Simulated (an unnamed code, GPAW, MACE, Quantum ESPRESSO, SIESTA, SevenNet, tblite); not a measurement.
# Running glassy 80SiO2-20Li2O (mol %) (75 atoms) with Quantum ESPRESSO

How do the settings of Quantum ESPRESSO change the result for glassy 80SiO2-20Li2O (mol %) (75 atoms)? A plane-wave run serves as the yardstick.

Main program and level: Quantum ESPRESSO 7.5; the method is named at each step.

## Step 1: The structure

The cell holds 75 atoms: 20 Si, 10 Li and 45 O. Cell: a = 9.737 Å, b = 9.737 Å, c = 9.737 Å, α = 90.0°, β = 90.0°, γ = 90.0°. 75 atoms (20 Si, 10 Li, 45 O) placed at random at 2.26 g/cm³, melted at 4000 K for 10 ps at fixed volume with the Morse and Coulomb pair potential with partial charges (Pedone, Malavasi, Menziani, Cormack and Segre, J. Phys. Chem. B 110, 11780 (2006)). Quenched from 1800 K to 300 K at 20 K/ps and fixed volume, held 10 ps at zero pressure. Then every atom was moved at random, 0.02 Å r.m.s. a Cartesian component.

The yardstick, on the same geometry:

```
method                                           : Kohn-Sham DFT, PBE, PAW, plane waves (unnamed code); cutoff 420 eV, Γ point, fermi-dirac smearing of 0.05 eV; PAW set soft_2
r.m.s. force component                           : 1.532 eV/Å
longest force                                    : 8.067 eV/Å
pressure                                         : 6.754 GPa
gap (highest filled to lowest empty level) : 3.347 eV
SCF cycles                                       : 9
time                                             : 16 s on 4 threads of Arm Neoverse N1, shared host
CPU time                                         : 61 s
```

## Step 2: PBE, sssp-1.3.0-efficiency, 60/480 Ry

Method: Kohn-Sham DFT, PBE, SSSP efficiency 1.3.0 pseudopotentials, plane waves.

pw.in reads:

```
&control
  calculation = 'scf'
  pseudo_dir = './pseudo'
  outdir = './tmp'
  disk_io = 'none'
  tprnfor = .true.
  tstress = .true.
/
&system
  ibrav = 0
  nat = 75
  ntyp = 3
  ecutwfc = 60
  ecutrho = 480
  nosym = .true.
  occupations = 'smearing'
  smearing = 'fd'
  degauss = 0.003675
/
&electrons
  conv_thr = 3.8e-07
  electron_maxstep = 100
  mixing_beta = 0.4
  mixing_mode = 'plain'
  diagonalization = 'david'
/
ATOMIC_SPECIES
Si 28.085 Si.upf
Li 6.940 Li.upf
O 15.999 O.upf
CELL_PARAMETERS angstrom
9.73665 0.00000 0.00000
0.00000 9.73665 0.00000
0.00000 0.00000 9.73665
ATOMIC_POSITIONS crystal
Si 0.99579 0.36763 0.61173
Si 0.95708 0.45855 0.07087
Si 0.51183 0.59902 0.12015
Si 0.72419 0.08424 0.96941
Si 0.00643 0.20059 0.87646
Si 0.69774 0.84437 0.15924
Si 0.43969 0.97933 0.84820
Si 0.17553 0.94248 0.00041
Si 0.05580 0.03998 0.26881
Si 0.61004 0.29617 0.18260
Si 0.79145 0.70234 0.41586
Si 0.82654 0.57169 0.80048
Si 0.48694 0.59206 0.41573
Si 0.28591 0.27604 0.18826
Si 0.37653 0.07451 0.56478
Si 0.11217 0.69850 0.80460
Si 0.29761 0.46208 0.91938
Si 0.27919 0.37453 0.47483
Si 0.27085 0.78507 0.50566
Si 0.86051 0.28475 0.32473
Li 0.61415 0.77481 0.64284
Li 0.96583 0.87690 0.55476
Li 0.53611 0.09848 0.33033
Li 0.26765 0.24100 0.74090
Li 0.07893 0.53714 0.34675
Li 0.49676 0.65230 0.83661
Li 0.54290 0.44575 0.69294
Li 0.02870 0.72192 0.24010
Li 0.70396 0.99398 0.46951
Li 0.24288 0.63518 0.20210
O 0.67533 0.20749 0.06753
O 0.88957 0.40177 0.21704
O 0.66581 0.59577 0.77237
O 0.41081 0.57900 0.99124
O 0.92178 0.61688 0.43283
O 0.76198 0.94173 0.04565
O 0.33563 0.97904 0.98516
O 0.60798 0.93407 0.26227
O 0.05317 0.24719 0.72138
O 0.19843 0.71238 0.37639
O 0.92321 0.14418 0.24670
O 0.42062 0.45902 0.48586
O 0.17938 0.75216 0.64721
O 0.36307 0.06486 0.72671
O 0.69272 0.27716 0.32040
O 0.31069 0.94571 0.49652
O 0.65291 0.60434 0.41121
O 0.76680 0.80989 0.52395
O 0.92447 0.30282 0.47359
O 0.18241 0.14845 0.22059
O 0.09723 0.92628 0.14316
O 0.38061 0.40426 0.79050
O 0.53026 0.09396 0.53092
O 0.44627 0.24372 0.20881
O 0.80339 0.76765 0.26311
O 0.23828 0.38742 0.30988
[... 15 atom lines left out ...]
O 0.03148 0.99361 0.41507
O 0.89264 0.45028 0.69857
O 0.46231 0.83079 0.78805
O 0.94796 0.68891 0.78571
K_POINTS gamma
```

Command:

```console
> OMP_NUM_THREADS=1 mpirun -np 2 pw.x -in pw.in > output.txt
```

Log:

```text
Program PWSCF
     gamma-point specific algorithms are used
     Parallelization info
     sticks:   dense  smooth     PW     G-vecs:    dense   smooth      PW
     Min        6469    3242    807               553185   195766   24442
     Max        6472    3243    810               553188   195769   24443
     Sum       12941    6485   1617              1106373   391535   48885
     bravais-lattice index     =            0
     lattice parameter (alat)  =      18.3996  a.u.
     unit-cell volume          =    6229.0996 (a.u.)^3
     number of atoms/cell      =           75
     number of atomic types    =            3
     number of electrons       =       380.00
     number of Kohn-Sham states=          228
     kinetic-energy cutoff     =      60.0000  Ry
     charge density cutoff     =     480.0000  Ry
     scf convergence threshold =      3.8E-07
     mixing beta               =       0.4000
     number of iterations used =            8  plain     mixing
     Exchange-correlation= SLA  PW   PBX  PBC
                           (   1   4   3   4   0   0   0)
     crystal axes: (cart. coord. in units of alat)
               a(1) = (   1.000000   0.000000   0.000000 )
               a(2) = (   0.000000   1.000000   0.000000 )
               a(3) = (   0.000000   0.000000   1.000000 )
     reciprocal axes: (cart. coord. in units 2 pi/alat)
               b(1) = (  1.000000  0.000000  0.000000 )
               b(2) = (  0.000000  1.000000  0.000000 )
               b(3) = (  0.000000  0.000000  1.000000 )
     PseudoPot. # 1 for Si:
     Pseudo is Ultrasoft + core correction, Zval =  4.0
     PseudoPot. # 2 for Li:
     Pseudo is Ultrasoft, Zval =  3.0
     PseudoPot. # 3 for O :
     Pseudo is Projector augmented-wave + core cor, Zval =  6.0
     atomic species   valence    mass     pseudopotential
     Si                4.00    28.08500     Si( 1.00)
     Li                3.00     6.94000     Li( 1.00)
     O                 6.00    15.99900     O ( 1.00)
     No symmetry found
   Cartesian axes
     number of k points=     1  Fermi-Dirac smearing, width (Ry)=  0.0037
                       cart. coord. in units 2pi/alat
        k(    1) = (   0.0000000   0.0000000   0.0000000), wk =   2.0000000
     Dense  grid:   553187 G-vectors     FFT dimensions: ( 135, 135, 135)
     Smooth grid:   195768 G-vectors     FFT dimensions: (  96,  96,  96)
     Initial potential from superposition of free atoms
     starting charge     375.4813, renormalised to     380.0000
     Starting wfcs are  310 randomized atomic wfcs
     Self-consistent Calculation
     iteration #  1     ecut=    60.00 Ry     beta= 0.40
     total energy              =   -2251.58024371 Ry
     estimated scf accuracy    <      15.84521695 Ry
     iteration #  2     ecut=    60.00 Ry     beta= 0.40
     total energy              =   -2255.13229300 Ry
     estimated scf accuracy    <       0.84896215 Ry
     iteration #  3     ecut=    60.00 Ry     beta= 0.40
     total energy              =   -2255.22802559 Ry
     estimated scf accuracy    <       0.29299283 Ry
     iteration #  4     ecut=    60.00 Ry     beta= 0.40
     total energy              =   -2255.25290083 Ry
     estimated scf accuracy    <       0.04613105 Ry
     iteration #  5     ecut=    60.00 Ry     beta= 0.40
     total energy              =   -2255.25484301 Ry
     estimated scf accuracy    <       0.00715725 Ry
     iteration #  6     ecut=    60.00 Ry     beta= 0.40
     total energy              =   -2255.25582357 Ry
     estimated scf accuracy    <       0.00052344 Ry
     iteration #  7     ecut=    60.00 Ry     beta= 0.40
     total energy              =   -2255.25597154 Ry
     estimated scf accuracy    <       0.00021744 Ry
     iteration #  8     ecut=    60.00 Ry     beta= 0.40
     total energy              =   -2255.25600155 Ry
     estimated scf accuracy    <       0.00001214 Ry
     iteration #  9     ecut=    60.00 Ry     beta= 0.40
     total energy              =   -2255.25600730 Ry
     estimated scf accuracy    <       0.00000728 Ry
     iteration # 10     ecut=    60.00 Ry     beta= 0.40
     total energy              =   -2255.25600806 Ry
     estimated scf accuracy    <       0.00000056 Ry
     iteration # 11     ecut=    60.00 Ry     beta= 0.40
     End of self-consistent calculation
          k = 0.0000 0.0000 0.0000 ( 24443 PWs)   bands (ev):
   -41.2342 -41.1400 -41.0223 -40.4428 -40.3133 -40.2885 -40.1704 -40.0000
   -39.6752 -39.5523 -17.9126 -17.4680 -17.4072 -17.2100 -17.1085 -17.0271
   -16.7488 -16.6667 -16.5779 -16.4820 -16.4022 -16.2691 -16.2054 -16.1268
   -16.0962 -16.0393 -15.8844 -15.8319 -15.8070 -15.7938 -15.5802 -15.5492
   -15.4854 -15.4757 -15.4133 -15.3065 -15.2554 -15.1477 -15.0753 -15.0029
   -14.8640 -14.7134 -14.6258 -14.5354 -14.4492 -14.1006 -13.8981 -13.8110
   -13.6443 -13.1391 -12.9510 -12.9278 -12.6049 -12.3020 -11.7666  -7.0564
    -6.9778  -6.7059  -6.5744  -6.1320  -5.8913  -5.6903  -5.4437  -5.3671
    -5.1667  -4.9933  -4.8214  -4.7530  -4.5886  -4.3675  -4.3483  -4.1072
    -4.0635  -3.9500  -3.7291  -3.6745  -3.5900  -3.4851  -3.4483  -3.3969
    -3.2847  -3.1996  -3.1761  -3.1095  -2.9617  -2.8880  -2.8198  -2.6391
    -2.5257  -2.4838  -2.2314  -1.9662  -1.7053  -1.6782  -1.6027  -1.5256
[...]
3.3556   3.4619   3.5159   3.7113   3.9251   4.0378   7.3970   8.8410
     8.9262   9.0107   9.3166   9.4752   9.6876   9.7649   9.8705  10.0250
    10.0953  10.2544  10.4224  10.4458  10.5093  10.5959  10.6689  10.8058
    10.8535  10.9224  11.0083  11.0651  11.1558  11.1716  11.2576  11.2830
    11.3569  11.4614  11.5151  11.6182  11.6925  11.7714  11.8952  11.9076
    11.9784  12.0253  12.0683  12.1396
     the Fermi energy is     5.8429 ev
!    total energy              =   -2255.25600829 Ry
     estimated scf accuracy    <       0.00000031 Ry
     smearing contrib. (-TS)   =      -0.00000000 Ry
     internal energy E=F+TS    =   -2255.25600829 Ry
     The total energy is F=E-TS. E is the sum of the following terms:
     one-electron contribution =   -1028.83615463 Ry
     hartree contribution      =     700.75342481 Ry
     xc contribution           =    -502.47450989 Ry
     ewald contribution        =    -997.29241056 Ry
     one-center paw contrib.   =    -427.40635803 Ry
     convergence has been achieved in  11 iterations
     Forces acting on atoms (cartesian axes, Ry/au):
     atom    1 type  1   force =     0.00682873   -0.08066568   -0.04228227
     atom    2 type  1   force =    -0.12575221   -0.18654435   -0.04620830
     atom    3 type  1   force =     0.10949815   -0.06873908   -0.06873044
     atom    4 type  1   force =    -0.04024521   -0.02305597    0.00163162
     atom    5 type  1   force =    -0.05868051   -0.05762585    0.02121757
     atom    6 type  1   force =     0.00315414    0.12708775    0.17541452
     atom    7 type  1   force =    -0.02122039   -0.08997285    0.02112820
     atom    8 type  1   force =     0.00684363    0.10911745   -0.04266327
     atom    9 type  1   force =     0.02480343    0.09601718   -0.07969324
     atom   10 type  1   force =    -0.10705591    0.08309798   -0.05968237
     atom   11 type  1   force =    -0.01252772   -0.09193340   -0.10850040
     atom   12 type  1   force =     0.02331103   -0.04230579    0.06822525
[...]
atom   71 type  3   force =     0.02099531   -0.02803076   -0.03623423
     atom   72 type  3   force =     0.00499129   -0.08664169    0.11748564
     atom   73 type  3   force =    -0.07947231    0.05566260    0.05126081
     atom   74 type  3   force =     0.02349975   -0.04839330   -0.02309194
     atom   75 type  3   force =    -0.02698128    0.03418108   -0.01453231
     Total force =     0.912785     Total SCF correction =     0.001157
     Computing stress (Cartesian axis) and pressure
          total   stress  (Ry/bohr**3)                   (kbar)     P=       69.99
   0.00041954   0.00000818   0.00007334           61.72        1.20       10.79
   0.00000818   0.00057391   0.00012148            1.20       84.43       17.87
   0.00007334   0.00012148   0.00043389           10.79       17.87       63.83
     Message from routine punch:
     Nothing written, as per user request (disk_io='none')
```

Banners, paths, timers and routine set-up lines are dropped from the logs unmarked, and long logs keep their key lines alone; longer cuts are marked.

Compared with the plane-wave run:

```yaml
r_m_s_force_component: 1.565 eV/Å
r_m_s_difference_of_force_components: 41.62 meV/Å
longest_difference_of_force_vectors: 216.5 meV/Å
force_difference_over_r_m_s_force: 2.716 %
slope_of_forces_against_the_reference_s: 1.021
correlation_of_force_components: 0.9999
spacing_of_highest_filled_and_lowest_empty_level: 3.359 eV
gap_difference: 0.0121 eV
pressure: 6.999 GPa
pressure_difference: 0.2455 GPa
```

Length of the force difference by element (eV/Å):

| element | atoms | mean | most |
| --- | --- | --- | --- |
| Li | 10 | 0.0037 | 0.0057 |
| O | 45 | 0.066 | 0.22 |
| Si | 20 | 0.063 | 0.16 |

Levels nearest the highest filled one (eV from it): -1.43, -1.39, -1.25, -1.19, -1.09, -0.96, -0.68, -0.58, -0.52, -0.33, -0.11, 0.00, 3.36, 4.80, 4.89, 4.97, 5.28, 5.44, 5.65, 5.73, 5.83, 5.99, 6.06, 6.22.

A closer look about O68, which bears the longest force: 9 atoms, nearest first, numbered in the order of the input, with positions taken from that point.

| atom | x | y | z | distance (Å) | Fx | Fy | Fz (eV/Å) |
| --- | --- | --- | --- | --- | --- | --- | --- |
| O68 | 0.00 | 0.00 | 0.00 | 0.00 | 5.80 | 4.98 | 3.18 |
| Si2 | -0.97 | -1.04 | -0.38 | 1.48 | -3.23 | -4.80 | -1.19 |
| Li28 | -0.28 | 1.52 | 1.27 | 2.00 | -1.01 | 0.87 | 0.21 |
| Li30 | 1.81 | 0.68 | 0.90 | 2.13 | 0.12 | -0.04 | 0.09 |
| Li25 | 0.21 | -0.28 | 2.31 | 2.34 | -0.64 | -0.16 | 0.85 |
| O60 | -2.01 | -0.41 | -1.40 | 2.48 | -2.21 | 0.67 | -2.39 |
| O32 | -1.63 | -1.60 | 1.05 | 2.51 | 0.57 | 1.56 | -1.24 |
| O59 | -0.44 | -2.41 | -1.21 | 2.73 | 0.35 | 2.17 | 1.49 |
| O58 | 1.13 | -0.16 | -2.55 | 2.79 | -0.18 | 0.01 | 0.52 |

Forces lie 2.7 % from the reference's.

## Step 3: PBE, sssp-1.3.0-efficiency, 60/480 Ry, rmm-davidson

Method: Kohn-Sham DFT, PBE, SSSP efficiency 1.3.0 pseudopotentials, plane waves.

Edit pw.in of step 2 so:

```diff
@@ -24,3 +24,3 @@
   mixing_mode = 'plain'
-  diagonalization = 'david'
+  diagonalization = 'rmm-davidson'
 /
```

Command:

```console
> OMP_NUM_THREADS=1 mpirun -np 4 pw.x -in pw.in > output.txt
```

Log:

```text
[banner, memory and clock lines left out]
Program PWSCF
     gamma-point specific algorithms are used
     one sub-group per band group will be used
     bravais-lattice index     =            0
[... lines left out ...]
     number of k points=     1  Fermi-Dirac smearing, width (Ry)=  0.0037
[... lines left out ...]
     total energy              =   -2251.58329358 Ry
[... lines left out ...]
     total energy              =   -2255.13129553 Ry
[... lines left out ...]
     total energy              =   -2255.20730586 Ry
[... lines left out ...]
     total energy              =   -2255.25600290 Ry
[... lines left out ...]
     total energy              =   -2255.25600810 Ry
[... lines left out ...]
     the Fermi energy is     5.8447 ev
!    total energy              =   -2255.25600835 Ry
[... lines left out ...]
     smearing contrib. (-TS)   =      -0.00000000 Ry
     internal energy E=F+TS    =   -2255.25600835 Ry
     The total energy is F=E-TS. E is the sum of the following terms:
     one-electron contribution =   -1028.84146321 Ry
     hartree contribution      =     700.76049982 Ry
     xc contribution           =    -502.47626865 Ry
     ewald contribution        =    -997.29241056 Ry
     one-center paw contrib.   =    -427.40636575 Ry
     convergence has been achieved in  11 iterations
     Forces acting on atoms (cartesian axes, Ry/au):
     atom    1 type  1   force =     0.00683052   -0.08066904   -0.04228199
     atom    2 type  1   force =    -0.12574747   -0.18653740   -0.04621094
     atom    3 type  1   force =     0.10949432   -0.06874591   -0.06872760
[...]
atom   74 type  3   force =     0.02355132   -0.04845500   -0.02311724
     atom   75 type  3   force =    -0.02696956    0.03418670   -0.01453102
     Total force =     0.912813     Total SCF correction =     0.000519
     Computing stress (Cartesian axis) and pressure
          total   stress  (Ry/bohr**3)                   (kbar)     P=       70.18
   0.00042087   0.00000820   0.00007336           61.91        1.21       10.79
   0.00000820   0.00057523   0.00012148            1.21       84.62       17.87
   0.00007336   0.00012148   0.00043522           10.79       17.87       64.02
     Message from routine punch:
     Nothing written, as per user request (disk_io='none')
```

Compared with the plane-wave run:

```yaml
r_m_s_force_component: 1.565 eV/Å
r_m_s_difference_of_force_components: 41.7 meV/Å
longest_difference_of_force_vectors: 216 meV/Å
force_difference_over_r_m_s_force: 2.722 %
slope_of_forces_against_the_reference_s: 1.021
correlation_of_force_components: 0.9999
spacing_of_highest_filled_and_lowest_empty_level: 3.359 eV
gap_difference: 0.0121 eV
pressure: 7.018 GPa
pressure_difference: 0.2645 GPa
energy_less_the_same_level_run_s: 0 meV/atom
r_m_s_force_difference_from_the_same_level_run: 0.475 meV/Å
```

Against the first run (2.7 %), the force difference from the reference is 2.7 %: another solver or mixer reaches the same state.

The run ends at a pressure of 7.02 GPa, with forces up to 8.3 eV/Å.

(Continued in part 2 of 2.)

[Also dropped from logs without a mark: logging warnings of Python, and SIESTA's first energy breakdown and zero terms.]

[Logs are printed without paths, hosts, clocks, repeated set-up lines and the standing remarks that a program may print on its own settings, such as how far it seeks lower states.]

[Hosts, paths, dates, database ids (printed as entryN), source tags and the programs' standing remarks are cut or masked in the printed files.]
